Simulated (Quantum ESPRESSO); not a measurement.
# Plane waves, density grid and wave-function memory for the perovskite CrPbO₃

Before a plane-wave calculation is sent to a machine, three counts indicate what it will cost: the reciprocal-lattice vectors that carry the density, the points of the real-space grid, and the bytes that hold the wave functions. We estimate them for CrPbO₃, usually written PbCrO₃, a perovskite with five atoms in the cell. All three follow from the cell, the two cutoffs and a few integers.

## Counting vectors in a sphere

The density has the period of the lattice, so it is a sum of plane waves with reciprocal-lattice vectors $\mathbf G$. The cutoff keeps those with $\hbar^2G^2/2m_0\le E_\rho$, which fill a sphere of radius

$$G_\rho=\sqrt{\frac{E_\rho}{\hbar^2/2m_0}} .$$

Each vector owns a volume $(2\pi)^3/V$ of reciprocal space. Dividing the volume of the sphere by this share gives

$$N_G=\frac{4\pi G_\rho^3}{3}\,\frac{V}{(2\pi)^3}=\frac{VG_\rho^3}{6\pi^2}.$$

The approximation is to replace a count of discrete points by a volume.

The wave functions have their own, smaller cutoff $E_c$. A wave function times its conjugate contains differences of two wave vectors, hence vectors up to twice as long, and this requires $E_\rho=4E_c$. Ultrasoft and PAW methods add augmentation charges that vary faster near the nuclei and need a larger ratio.

For the grid, we write $\mathbf G\cdot\mathbf a_i=2\pi m_i$ with integer $m_i$. Since $|\mathbf G\cdot\mathbf a_i|\le G_\rho|\mathbf a_i|$, the index along $\mathbf a_i$ cannot exceed $G_\rho|\mathbf a_i|/2\pi$. Positive and negative indices and zero together need $2m_i+1$ points, and this number is raised to a product of small primes for the fast Fourier transform.

## The cell and the settings

| quantity | symbol | value | unit | origin |
| --- | --- | --- | --- | --- |
| volume of the cell | $V$ | 62.6 | Å³ | from the cell |
| length of cell vector 1 | $∣a_1∣$ | 4.011 | Å | from the cell |
| length of cell vector 2 | $∣a_2∣$ | 4.011 | Å | from the cell |
| length of cell vector 3 | $∣a_3∣$ | 3.891 | Å | from the cell |
| cutoff of the wave functions | $E_c$ | 544.2 | eV | setting of the run |
| cutoff of the density | $E_\rho$ | 3810 | eV | setting of the run |
| potentials | $\text{set}$ | GBRV 1.5 PBEsol | – | setting of the run |
| states at each k-point | $N_b$ | 32 | – | computed [1] |
| irreducible k-points | $N_k$ | 40 | – | computed [1] |
| spin channels | $N_s$ | 1 | – | setting of the run |
| hardware | $\text{host}$ | Arm Neoverse V1, 2 processes in 2 pools of k-points | – | computed [1] |

[1] Computed: Quantum ESPRESSO 7.5, DFT, PBEsol+U, plane waves with GBRV 1.5 PBEsol potentials, no spin-orbit coupling.

Constants: $\hbar^2/2m_0$ = 3.81 eV Å².

Starting structures of one or more of the runs came from the Materials Project. The space group assigned to the compound, Pm-3m, is that of the ideal cubic perovskite, but the cell used here is not cubic: its third edge was deliberately made about 3 % shorter than the other two. The product of the three edges reproduces $V$, so the angles are right angles and the cell is tetragonal. This imposed strain also lowers the symmetry, so more k-points remain irreducible than in the cubic cell.

## The numbers

The ratio of the cutoffs is

$$\frac{E_\rho}{E_c}=\frac{3810\ \text{eV}}{544.2\ \text{eV}}=7.00,$$

above 4, as ultrasoft potentials require. The radius of the density sphere is

$$G_\rho=\sqrt{\frac{3810\ \text{eV}}{3.81\ \text{eV Å}^2}}=31.623\ \text{Å}^{-1},$$

and the number of vectors in it is

$$N_G=\frac{62.6\ \text{Å}^3\times(31.623\ \text{Å}^{-1})^3}{6\pi^2}=33430 .$$

The count goes as the cutoff to the power 3/2, so a wave function has, to three figures,

$$N_{pw}=\frac{33430}{7.00^{3/2}}=1810$$

plane waves. This is an average, because the sphere is centred differently for each k-point.

The largest indices, before rounding down, are

$$m_1=m_2=\frac{31.623\times4.011}{2\pi}=20.19,\qquad m_3=\frac{31.623\times3.891}{2\pi}=19.58 .$$

We take the integer part, double it and add one, which gives 41, 41 and 39. The next numbers with no prime factor above 5 are

$$n_1=n_2=45,\qquad n_3=40 .$$

The sphere then fills a share

$$f=\frac{33430}{45\times45\times40}=0.413$$

of the grid. A sphere in a box that just encloses it fills $\pi/6$, about 0.52; the rest of the loss comes from rounding up to convenient factors.

A complex number in double precision takes 16 bytes. The 32 states at one k-point therefore take $16\times1810\times32=9.267\times10^{5}$ bytes, and those at all 40 k-points, with one spin channel, take

$$M_\psi=\frac{16\times1810\times32\times40\times1}{2^{20}}\ \text{MiB}=35.4\ \text{MiB}.$$

| step | symbol | value | unit |
| --- | --- | --- | --- |
| ratio of the cutoffs | $E_\rho/E_c$ | 7.00 | – |
| radius of the density sphere | $G_\rho$ | 31.623 | 1/Å |
| vectors in the density sphere | $N_G$ | 33430 | – |
| plane waves per k-point | $N_{pw}$ | 1810 | – |
| largest index along vector 1, before rounding down | $m_1$ | 20.19 | – |
| grid points along vector 1 | $n_1$ | 45 | – |
| largest index along vector 2, before rounding down | $m_2$ | 20.19 | – |
| grid points along vector 2 | $n_2$ | 45 | – |
| largest index along vector 3, before rounding down | $m_3$ | 19.58 | – |
| grid points along vector 3 | $n_3$ | 40 | – |
| share of the grid that the density sphere fills | $f$ | 0.413 | – |
| wave functions at all k-points and spins | $M_\psi$ | 35.4 | MiB |

## Against the program's own figures

| quantity | by hand | reference | unit | hand value less reference |
| --- | --- | --- | --- | --- |
| vectors of the density, against the program's count | 33430 | 33351 (a) | – | +79 (+0.2 %) |
| grid along vector 1, against the grid used | 45 | 45 (a) | – | 0 |
| grid along vector 2, against the grid used | 45 | 45 (a) | – | 0 |
| grid along vector 3, against the grid used | 40 | 40 (a) | – | 0 |
| wave functions, beside the peak memory of the run | 35.4 | 240 (a) | MiB | −205 (factor 0.15) |

(a) Full calculation, as in [1].

The vector count agrees with the program's. Vectors enter the sphere in symmetry-related sets of up to 16, so a difference of 79 amounts to a handful of such sets at the surface. The grid is reproduced exactly. Both sides use the same cell and cutoffs, so this checks the counting and says nothing about whether the cutoffs are sufficient.

The last line compares two different quantities. The peak memory also includes grids, augmentation tables, the mixing history and work arrays. One complex array on the density grid takes only about 1 MB, so even a few dozen would leave most of the 205 MiB difference unexplained. We conjecture that tables and the fixed cost of the program and its libraries make up much of it. The wave functions may even contribute less than $M_\psi$: if they are kept on disk, each process needs only those of its k-point in hand in memory, and these take less than 1 MB. For this cell, wave-function storage is no obstacle.

## Which input limits the accuracy

The cutoffs are chosen and therefore exact. For the vector count the limiting input is the volume: $N_G\propto VE_\rho^{3/2}$, so a cell guessed 3 % too large before relaxation gives a count 3 % too high.

The grid responds in jumps. Since $m_1$ lies just above 20, shortening the first edge by about 1 %, or lowering $E_\rho$ by about 2 %, would reduce $n_1$ from 45 to 40. Lengthening the third edge by little more than 2 % would raise $n_3$ from 40 to 45. A grid predicted from an unrelaxed cell can therefore be wrong by a whole step.

For the memory, $M_\psi\propto VE_c^{3/2}N_bN_kN_s$, and the integers matter more than the volume. Chromium with a partly filled d shell commonly carries a magnetic moment, which a single spin channel cannot describe; a spin-polarised run doubles $M_\psi$. In a larger cell of the same material, $N_{pw}$ and $N_b$ both grow in proportion to $V$, so the storage for each k-point grows as $V^2$.

The two cutoffs also differ in what they cost in time. Raising $E_\rho$ adds work on the grid only, whereas raising $E_c$ lengthens every wave function and slows every matrix operation.

Run time: 37 s on 2 MPI ranks of Arm Neoverse V1, shared host (Quantum ESPRESSO's pw.x, SCF, PBEsol+U, CrPbO3, 5 atoms, k-mesh 6×6×6, cutoff 544.2 eV).
